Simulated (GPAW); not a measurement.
## CaP2Pd2 (I4/mmm): the Pd L₃ absorption edge

What does one-electron theory with a core hole give for the Pd L₃ edge of CaP2Pd2 (I4/mmm)?

Program: GPAW 26.7.0. Level of theory: X-ray absorption from dipole matrix elements to empty bands, plane-wave PAW LDA. Results are calculated unless marked as measured.

## (1) The structure

It takes space group I4/mmm (No. 139, tetragonal). The conventional cell has a = 4.155 Å, b = 4.155 Å, c = 9.671 Å, α = 90.00°, β = 90.00°, γ = 90.00°. Pd has 4 P at 2.47 Å and 4 Pd at 2.94 Å and 4 Ca at 3.19 Å nearest. Nearest to Ca lie 8 P at 3.13 Å and 8 Pd at 3.19 Å. P has 1 P at 2.16 Å and 4 Pd at 2.47 Å and 4 Ca at 3.13 Å nearest. Farther neighbours are not listed.

## (2) The field without a hole

A plain self-consistent run shows whether there is a gap, which decides the set-up of the core-hole run.

scf.py

```python
import numpy as np
from ase import Atoms
from ase.parallel import parprint, paropen
from gpaw import GPAW, PW, FermiDirac, Mixer, MixerDif, setup_paths
from gpaw.test import gen
setup_paths.insert(0, '.')
gen('Pd', name='nch2p', xcname='LDA', corehole=(2, 1, 0), write_xml=True)
from gpaw.mpi import world
world.barrier()

atoms = Atoms('Pd2CaP2',
    cell=[[-2.07772567, 2.07772567, 4.83534148],
     [2.07772567, -2.07772567, 4.83534148],
     [2.07772567, 2.07772567, -4.83534148]],
    scaled_positions=[[0.25, 0.75, 0.5],
     [0.75, 0.25, 0.5],
     [0, 0, 0],
     [0.38810132, 0.38810132, 0],
     [0.61189868, 0.61189868, 0]],
    pbc=True)
atoms.calc = calc = GPAW(legacy_gpaw=True, mode=PW(430, force_complex_dtype=True), xc='LDA', setups={0: 'nch2p'},
    kpts={'size': (8, 8, 8), 'gamma': True}, occupations=FermiDirac(0.05),
    charge=0, mixer=Mixer(0.1, 5, 50), maxiter=150,
    convergence={'density': 0.0001, 'eigenstates': 1e-6}, txt='scf.txt')
energy = atoms.get_potential_energy() + calc.get_reference_energy()
ef = calc.get_fermi_level()
out = dict(energy=energy, fermi=ef, forces=atoms.get_forces().tolist())
parprint(f'all-electron energy {energy:.4f} eV, Fermi level {ef:.4f} eV')
ev = np.array([[calc.get_eigenvalues(k, s) for k in range(len(calc.get_ibz_k_points()))] for s in range(calc.get_number_of_spins())])
out['homo'], out['lumo'], out['counts'] = ev[ev < ef].max(), ev[ev > ef].min(), sorted(set((ev < ef).sum((0, 2)).tolist()))
out['filled'] = (ev[:, 0] < ef).sum(1).tolist()
import json
with paropen('out.json', 'w') as f:
    json.dump(out, f)
```

Started as:

```
$ OMP_NUM_THREADS=1 mpirun -n 4 gpaw python scf.py
```

Numbers of over 12 decimals in the logs are rounded to 6 here.

Log:

```text
Input parameters:
  convergence: {density: 0.0001,
                eigenstates: 1e-06}
  kpts: {gamma: True,
         size: (8, 8, 8)}
  maxiter: 150
  mixer: {backend: pulay,
          beta: 0.1,
          method: separate,
          nmaxold: 5,
          weight: 50}
  mode: {ecut: 430.0,
         force_complex_dtype: True,
         name: pw}
  occupations: {fixmagmom: False,
                name: fermi-dirac,
                width: 0.05}
  setups: {0: nch2p}

Initialize ...

[... PAW data sets ...]

Reference energy: -311207.780664  # eV

Spin-paired calculation

[... convergence settings ...]
Symmetries present (total): 8
  [... symmetry matrices ...]

512 k-points: 8 x 8 x 8 Monkhorst-Pack grid + [1/16,1/16,1/16]
59 k-points in the irreducible part of the Brillouin zone
       k-points in crystal coordinates                weights
   0:     0.00000000    0.00000000    0.00000000          1/512
   1:     0.12500000   -0.12500000    0.00000000          4/512
   2:     0.12500000   -0.12500000    0.12500000          4/512
   3:     0.12500000    0.00000000    0.00000000          8/512
   4:     0.12500000    0.12500000   -0.12500000          2/512
   5:     0.25000000   -0.25000000    0.00000000          4/512
   6:     0.25000000   -0.25000000    0.12500000          8/512
   7:     0.25000000   -0.25000000    0.25000000          4/512
   8:     0.25000000   -0.12500000    0.00000000         16/512
   9:     0.25000000   -0.12500000    0.12500000          8/512
          ...
  58:     0.50000000    0.50000000    0.50000000          1/512

Wave functions: Plane wave expansion
  Cutoff energy: 430.000 eV
  Number of coefficients (min, max): 1652, 1710
  Pulay-stress correction: 0.000000 eV/Ang^3 (de/decut=0.000000)
  Using FFTW library
  Wavefunction extrapolation:
    Improved wavefunction reuse through dual PAW basis

Occupation numbers: Fermi-Dirac:
  width: 0.0500  # eV

Eigensolver
   Davidson(niter=2)

Densities:
  Coarse grid: 28*28*28 grid
  Fine grid: 56*56*56 grid
  Total Charge: 0.000000

Density mixing:
  Method: separate
  Backend: pulay
  Linear mixing parameter: 0.1
  old densities: 5
  Width of damping distribution: 1.1
  Damping of long wavelength oscillations: 50

[... Hamiltonian set-up ...]
Number of atoms: 5
Number of atomic orbitals: 37
Number of bands in calculation: 36
Number of valence electrons: 52
Bands to converge: occupied

... initialized

Initializing position-dependent things.

Density initialized from atomic densities
Creating initial wave functions:
  36 bands from LCAO basis set

       P

       P Pd
            Pd

       Ca

Atomic positions and initial magnetic moments

Positions:
   0 Pd     2.077726    0.000000    2.417671    ( 0.0000,  0.0000,  0.0000)
   1 Pd    -0.000000    2.077726    2.417671    ( 0.0000,  0.0000,  0.0000)
   2 Ca     0.000000    0.000000    0.000000    ( 0.0000,  0.0000,  0.0000)
   3 P      0.000000   -0.000000    3.753205    ( 0.0000,  0.0000,  0.0000)
   4 P     -0.000000    0.000000    5.917478    ( 0.0000,  0.0000,  0.0000)

Unit cell:
           periodic     x           y           z      points  spacing
  1. axis:    yes   -2.077726    2.077726    4.835341    28     0.1364
  2. axis:    yes    2.077726   -2.077726    4.835341    28     0.1364
  3. axis:    yes    2.077726    2.077726   -4.835341    28     0.1049

  Lengths:   5.658128   5.658128   5.658128
  Angles:  136.912598 136.912598  62.572556

Effective grid spacing dv^(1/3) = 0.1561

iter:   1   -34.620994
iter:   2   -31.070712   -0.46  -1.11
iter:   3   -29.556198   -0.72  -1.31
iter:   4   -29.472599   -2.13  -1.58
iter:   5   -29.408441   -2.21  -1.68
iter:   6   -29.407330   -1.84  -1.96
iter:   7   -29.368082   -3.07  -2.31
iter:   8   -29.360026   -3.17  -2.65
iter:   9   -29.360032c  -4.16  -3.16
iter:  10   -29.359890c  -4.36  -3.33
iter:  11   -29.359887c  -5.54  -3.78
iter:  12   -29.359886c  -6.20c -3.84
iter:  13   -29.359886c  -6.05c -3.93
iter:  14   -29.359884c  -6.44c -4.17c

Converged after 14 iterations.

Dipole moment: (-0.000000, 0.000000, -0.000000) |e|*Ang

Energy contributions relative to reference atoms: (reference = -311207.780664)

Kinetic:         +7.634011
Potential:      -11.746769
External:        +0.000000
XC:             -24.234630
Entropy (-ST):   -0.014379
Local:           -1.005306
SIC:             +0.000000
--------------------------
Free energy:    -29.367073
Extrapolated:   -29.359884

Showing only first 2 kpts
 Kpt  Band  Eigenvalues  Occupancy
  0    24      7.47181    2.00000
  0    25      8.57110    1.83569
  0    26      8.57110    1.83569
  0    27      9.17892    0.00012

  1    24      7.80667    2.00000
  1    25      7.99458    2.00000
  1    26      8.25087    1.99970
  1    27     10.36918    0.00000

Fermi level: 8.69177

No gap
No difference between direct/indirect transitions

Forces in eV/Ang:
  0 Pd    0.00000    0.00000   -0.00000
  1 Pd    0.00000    0.00000   -0.00000
  2 Ca    0.00000    0.00000   -0.00000
  3 P    -0.00000    0.00000   -0.50962
  4 P     0.00000    0.00000    0.50962
Scalar-relativistic atomic LDA calculation for Pd (Palladium, Z=46)
Core hole in 2p state (2p occupation: 6.0)
600 radial gridpoints.
|------------------------------------------------|
|------------------------------------------------|
[... the atom generator's iteration count ...]

Energy contributions:
-------------------------
Kinetic:    +5219.350603
XC:          -139.064266
Potential: -10118.547820
-------------------------
Total:      -5038.261483

state      eigenvalue         ekin         rmax
-----------------------------------------------
1s^2.0 :  -885.714847  1123.525566        0.021
2s^2.0 :  -129.403722   230.760054        0.117
2p^6.0 :  -116.220102   221.001669        0.093
3s^2.0 :   -23.311760    63.446738        0.342
3p^6.0 :   -18.958065    58.968997        0.335
3d^10.0:   -11.979024    53.022437        0.282
4s^2.0 :    -3.135499    15.783336        0.850
4p^6.0 :    -1.887839    12.966057        0.909
4d^10.0:    -0.158303     6.447451        1.100
5p^0.0 :    -0.013094     0.359513        4.109
5s^0.0 :    -0.132445     1.206553        2.657
-----------------------------------------------
(units: Bohr and Hartree)

Generating PAW setup
Kinetic energy of the core from tauc = 5197.126256092287
Cutoffs:
rc(s)=2.320
rc(p)=2.570
rc(d)=2.320
rc(vbar)=2.300
rc(comp)=2.250
rc(nct)=2.570

Kinetic energy of the core states: 5077.079754
Charge: 0.0
Core electrons: 30.0
Valence electrons: 16.0
Pseudo-core charge: 0.075350
Shape function alpha=1.975
Pseudo-electron charge 5.689187
state    eigenvalue         norm
--------------------------------
5s(0) :    -0.132445     1.011511
*s    :     0.867555
4p(6) :    -1.887839     0.106328
5p(0) :    -0.013094     0.999271
4d(10):    -0.158303     0.497587
*d    :     0.841697
--------------------------------

Diagonalizing with gridspacing h=0.050

state   all-electron     PAW
-------------------------------
5s:      -0.132445    -0.132631
4p:      -1.887839    -1.888259
4d:      -0.158303    -0.159049
*f:                    0.072864
-------------------------------
all-electron energy -311237.1405 eV, Fermi level 8.6918 eV
```

Run time: 31 s. Hardware: 4 MPI ranks of Intel Xeon Platinum 8375C at 2.90GHz (Ice Lake), shared host; peak memory 0.24 GiB.

The mesh shows no gap, so the system is treated as a metal and the core electron is put at the Fermi level (neutral cell).

## (3) Spectrum without a core hole, Pd atom 1

Without a hole the spectrum is the empty density of states of the right symmetry on the absorber, weighted by matrix elements. It needs only the small cell and serves as the baseline. The data set with a hole of occupation 0 only carries the core orbital.

The absorber has 4 P at 2.47 Å, 4 Pd at 2.94 Å and 4 Ca at 3.19 Å (distorted cuboctahedral, site symmetry -4m2).

xas.py

```python
import numpy as np
from ase import Atoms
from ase.parallel import parprint, paropen
from gpaw import GPAW, PW, FermiDirac, Mixer, MixerDif, setup_paths
from gpaw.test import gen
setup_paths.insert(0, '.')
gen('Pd', name='nch2p', xcname='LDA', corehole=(2, 1, 0), write_xml=True)
from gpaw.mpi import world
world.barrier()

atoms = Atoms('Pd2CaP2',
    cell=[[-2.07772567, 2.07772567, 4.83534148],
     [2.07772567, -2.07772567, 4.83534148],
     [2.07772567, 2.07772567, -4.83534148]],
    scaled_positions=[[0.25, 0.75, 0.5],
     [0.75, 0.25, 0.5],
     [0, 0, 0],
     [0.38810132, 0.38810132, 0],
     [0.61189868, 0.61189868, 0]],
    pbc=True)
atoms.calc = calc = GPAW(legacy_gpaw=True, mode=PW(430, force_complex_dtype=True), xc='LDA', setups={0: 'nch2p'},
    kpts={'size': (11, 11, 11), 'gamma': True}, occupations=FermiDirac(0.1),
    charge=0, mixer=Mixer(0.1, 5, 50), maxiter=150,
    convergence={'density': 0.0001, 'eigenstates': 1e-6}, txt='scf.txt')
energy = atoms.get_potential_energy() + calc.get_reference_energy()
ef = calc.get_fermi_level()
out = dict(energy=energy, fermi=ef, forces=atoms.get_forces().tolist())
parprint(f'all-electron energy {energy:.4f} eV, Fermi level {ef:.4f} eV')
ev = np.array([[calc.get_eigenvalues(k, s) for k in range(len(calc.get_ibz_k_points()))] for s in range(calc.get_number_of_spins())])
out['homo'], out['lumo'], out['counts'] = ev[ev < ef].max(), ev[ev > ef].min(), sorted(set((ev < ef).sum((0, 2)).tolist()))
out['filled'] = (ev[:, 0] < ef).sum(1).tolist()

from ase.units import Ha
from gpaw.xas import dipole_matrix_elements
nb = int(calc.get_number_of_electrons() / 2) + 63
top, nb = nb, nb + 8 + nb // 12
nscf = calc.fixed_density(kpts={'size': (9, 9, 9), 'gamma': True}, nbands=nb,
    convergence={'bands': top, 'eigenstates': 5e-3}, maxiter=60, txt='nscf.txt')
cell = atoms.cell.array
ops = [cell.T @ U.T @ np.linalg.inv(cell.T) for U in nscf.wfs.kd.symmetry.op_scc]
E = np.arange(-25, 34, 0.1)
fwhm = np.interp(E, [4, 25], [2.25, 3.5])
Y, X, zero, highest = 0, 0, 1e9, 1e9
for spin in range(nscf.get_number_of_spins()):
    wfs = nscf.wfs
    mine = wfs.bd.get_slice()  # this rank's bands
    A = dipole_matrix_elements(wfs.setups[0])
    eps = np.zeros((wfs.kd.nibzkpts, nb))
    d = np.zeros((3, A.shape[1], wfs.kd.nibzkpts, nb), complex)
    for kpt in wfs.kpt_u:
        if kpt.s == spin and 0 in kpt.P_ani:
            eps[kpt.k, mine] = kpt.eps_n * Ha
            d[:, :, kpt.k, mine] = (kpt.weight * wfs.nspins / 2) ** 0.5 * np.inner(A, kpt.P_ani[0])
    world.sum(eps)
    world.sum(d)
    T = np.einsum('amkn,bmkn->abkn', d, d.conj()).real
    T = sum(np.einsum('ai,ijkn,bj->abkn', R, T, R) for R in ops) / len(ops)
    empty = eps > ef
    zero, highest = min(zero, eps[empty].min()), min(highest, eps[:, top - 1].min())
    lines = [(eps, T, empty)] if spin == 0 else lines + [(eps, T, empty)]
for eps, T, empty in lines:
    f = np.einsum('aakn->akn', T).reshape(3, -1)
    x = eps.ravel() - zero
    w = np.interp(x, E, fwhm) / 2.35482
    g = np.exp(-0.5 * ((E[:, None] - x) / w) ** 2) / (w * (2 * np.pi) ** 0.5)
    Y = Y + (f * empty.ravel()) @ g.T
    X = X + (f * ~empty.ravel()) @ g.T
out.update(E=E.round(2).tolist(), xas=Y.tolist(), xes=X.tolist(), zero=zero, valid=highest - zero, nk=len(eps), nb=nb)
for i in range(0, len(E), 10):
    parprint(f'{E[i]:7.2f}', *(f'{v:10.3e}' for v in Y[:, i]))
import json
with paropen('out.json', 'w') as f:
    json.dump(out, f)
```

Started as:

```
$ OMP_NUM_THREADS=1 mpirun -n 4 gpaw python xas.py
```

Log:

```text
Input parameters:
  convergence: {density: 0.0001,
                eigenstates: 1e-06}
  kpts: {gamma: True,
         size: (11, 11, 11)}
  maxiter: 150
  mixer: {backend: pulay,
          beta: 0.1,
          method: separate,
          nmaxold: 5,
          weight: 50}
  mode: {ecut: 430.0,
         force_complex_dtype: True,
         name: pw}
  occupations: {fixmagmom: False,
                name: fermi-dirac,
[...]
*d    :     0.841697
--------------------------------

Diagonalizing with gridspacing h=0.050

state   all-electron     PAW
-------------------------------
5s:      -0.132445    -0.132631
4p:      -1.887839    -1.888259
4d:      -0.158303    -0.159049
*f:                    0.072864
-------------------------------
all-electron energy -311237.1393 eV, Fermi level 8.7094 eV
[...]
32.00  4.581e-06  4.581e-06  4.444e-06
  33.00  4.720e-06  4.720e-06  4.611e-06
[key lines of the parts left out:]
Converged after 14 iterations.
Dipole moment: (-0.000000, 0.000000, -0.000000) |e|*Ang
Free energy:    -29.389323
Fermi level: 8.70943
```

Wall time 83 s (4 MPI ranks); peak memory 0.42 GiB.

The Pd L₃ spectrum, Pd atom 1, no core hole (energy from the lowest empty level; intensity scaled to a mean of 1 over the first 20 eV; polarised curves are means over the symmetry-equivalent atoms):

```csv
E (eV),isotropic,ε ⊥ c,ε ∥ c
-2.0,0.04,0.04,0.04
-1.5,0.13,0.13,0.13
-1.0,0.31,0.31,0.30
-0.5,0.59,0.59,0.59
0.0,0.92,0.91,0.94
0.5,1.19,1.15,1.27
1.0,1.37,1.29,1.53
1.5,1.45,1.34,1.68
2.0,1.49,1.37,1.73
2.5,1.54,1.45,1.73
3.0,1.62,1.58,1.71
3.5,1.70,1.70,1.69
4.0,1.71,1.74,1.63
4.5,1.61,1.65,1.52
5.0,1.44,1.48,1.37
5.5,1.27,1.29,1.22
6.0,1.14,1.15,1.12
6.5,1.07,1.07,1.08
7.0,1.03,1.01,1.06
7.5,0.97,0.95,1.02
8.0,0.89,0.86,0.95
8.5,0.79,0.76,0.85
9.0,0.71,0.69,0.75
9.5,0.66,0.66,0.67
10.0,0.66,0.68,0.62
10.5,0.69,0.72,0.61
11.0,0.72,0.77,0.63
11.5,0.75,0.79,0.66
12.0,0.76,0.79,0.70
12.5,0.75,0.77,0.73
13.0,0.74,0.74,0.75
13.5,0.73,0.72,0.76
14.0,0.73,0.71,0.76
14.5,0.73,0.71,0.77
15.0,0.75,0.73,0.79
15.5,0.78,0.76,0.83
16.0,0.82,0.80,0.86
16.5,0.84,0.82,0.88
17.0,0.84,0.83,0.88
17.5,0.83,0.82,0.87
18.0,0.82,0.81,0.85
18.5,0.81,0.80,0.84
19.0,0.81,0.80,0.84
19.5,0.82,0.81,0.84
20.0,0.83,0.83,0.84
20.5,0.84,0.84,0.84
21.0,0.85,0.86,0.84
21.5,0.86,0.87,0.84
22.0,0.86,0.87,0.84
22.5,0.86,0.87,0.84
23.0,0.86,0.87,0.84
23.5,0.86,0.87,0.84
24.0,0.85,0.86,0.83
24.5,0.83,0.84,0.81
25.0,0.81,0.82,0.79
25.5,0.78,0.79,0.77
26.0,0.76,0.77,0.75
26.5,0.74,0.74,0.74
27.0,0.73,0.72,0.73
27.5,0.72,0.71,0.73
28.0,0.72,0.71,0.73
28.5,0.72,0.72,0.73
29.0,0.73,0.73,0.74
29.5,0.74,0.74,0.74
30.0,0.75,0.75,0.75
30.5,0.76,0.77,0.76
31.0,0.78,0.78,0.77
31.5,0.79,0.80,0.77
32.0,0.80,0.81,0.79
```

Main maxima below 30 eV (height): 3.8 eV (1.71) and 22.8 eV (0.86). At an L edge the dipole rule selects empty d (and weakly s) states on the absorber, and the strong line at the onset measures the empty part of its d band.

The same matrix elements for filled bands give the Pd L₃ emission of Pd atom 1 (ground-state approximation; energy from the lowest empty level, largest value 1):

```csv
E (eV),emission
-24.00,0.00
-23.25,0.00
-22.50,0.00
-21.75,0.00
-21.00,0.00
-20.25,0.00
-19.50,0.00
-18.75,0.00
-18.00,0.00
-17.25,0.00
-16.50,0.00
-15.75,0.00
-15.00,0.00
-14.25,0.00
-13.50,0.00
-12.75,0.00
-12.00,0.00
-11.25,0.01
-10.50,0.01
-9.75,0.01
-9.00,0.01
-8.25,0.01
-7.50,0.05
-6.75,0.13
-6.00,0.27
-5.25,0.49
-4.50,0.76
-3.75,0.97
-3.00,0.96
-2.25,0.76
-1.50,0.54
-0.75,0.37
0.00,0.21
0.75,0.08
1.50,0.02
2.25,0.00
3.00,0.00
```

Emission maxima: -3.4 eV (1.00).

## (4) Reference energy of the supercell

The photon energy needs a difference of total energies, so the cell and mesh of the coming hole run are first run without a hole.

Edit scf.py of step 2 so:

```diff
@@ -10,14 +10,19 @@
 
-atoms = Atoms('Pd2CaP2',
+atoms = Atoms('Pd4Ca2P4',
     cell=[[-2.07772567, 2.07772567, 4.83534148],
      [2.07772567, -2.07772567, 4.83534148],
-     [2.07772567, 2.07772567, -4.83534148]],
-    scaled_positions=[[0.25, 0.75, 0.5],
-     [0.75, 0.25, 0.5],
+     [4.15545134, 4.15545134, 0]],
+    scaled_positions=[[0, 0.5, 0.25],
+     [0.5, 0, 0.75],
+     [0.5, 0, 0.25],
+     [0, 0.5, 0.75],
      [0, 0, 0],
+     [0.5, 0.5, 0.5],
      [0.38810132, 0.38810132, 0],
-     [0.61189868, 0.61189868, 0]],
+     [0.88810132, 0.88810132, 0.5],
+     [0.61189868, 0.61189868, 0],
+     [0.11189868, 0.11189868, 0.5]],
     pbc=True)
 atoms.calc = calc = GPAW(legacy_gpaw=True, mode=PW(430, force_complex_dtype=True), xc='LDA', setups={0: 'nch2p'},
-    kpts={'size': (8, 8, 8), 'gamma': True}, occupations=FermiDirac(0.05),
+    kpts={'size': (5, 5, 4), 'gamma': True}, occupations=FermiDirac(0.1),
     charge=0, mixer=Mixer(0.1, 5, 50), maxiter=150,
```

Started as:

```
$ OMP_NUM_THREADS=1 mpirun -n 4 gpaw python scf.py
```

Log:

```text
Input parameters:
  convergence: {density: 0.0001,
                eigenstates: 1e-06}
  kpts: {gamma: True,
         size: (5, 5, 4)}
  maxiter: 150
  mixer: {backend: pulay,
          beta: 0.1,
          method: separate,
          nmaxold: 5,
          weight: 50}
  mode: {ecut: 430.0,
         force_complex_dtype: True,
         name: pw}
  occupations: {fixmagmom: False,
                name: fermi-dirac,
[...]
*s    :     0.867555
4p(6) :    -1.887839     0.106328
5p(0) :    -0.013094     0.999271
4d(10):    -0.158303     0.497587
*d    :     0.841697
--------------------------------

Diagonalizing with gridspacing h=0.050

state   all-electron     PAW
-------------------------------
5s:      -0.132445    -0.132631
4p:      -1.887839    -1.888259
4d:      -0.158303    -0.159049
*f:                    0.072864
-------------------------------
all-electron energy -622474.2710 eV, Fermi level 8.7258 eV
[key lines of the parts left out:]
Converged after 15 iterations.
Dipole moment: (0.000002, 0.000002, 0.000000) |e|*Ang
Free energy:    -58.772091
Fermi level: 8.72578
```

It took 46 s on 4 MPI ranks; peak memory 0.29 GiB; 3 min of CPU time.

Reference energy: -622474.271 eV with the cores included.

(Part 1 of 3 ends here.)

[Banner, clock and machine lines of the logs are left out without a mark of their own.]

[Logs are printed without paths, hosts, clocks, repeated set-up lines and the standing remarks that a program may print on its own settings, such as how far it seeks lower states.]

[Hosts, paths, dates, database ids (printed as entryN), source tags and the programs' standing remarks are cut or masked in the printed files.]

[Lists of maxima count a maximum above −3 eV only where it reaches 4 % of the highest in the window and stands out from its surroundings by 2 % of it (1.5 % where it reaches 55 %); shoulders and weaker maxima are passed over, and of the rest the first, up to two pre-edge ones and the few strongest are named.]
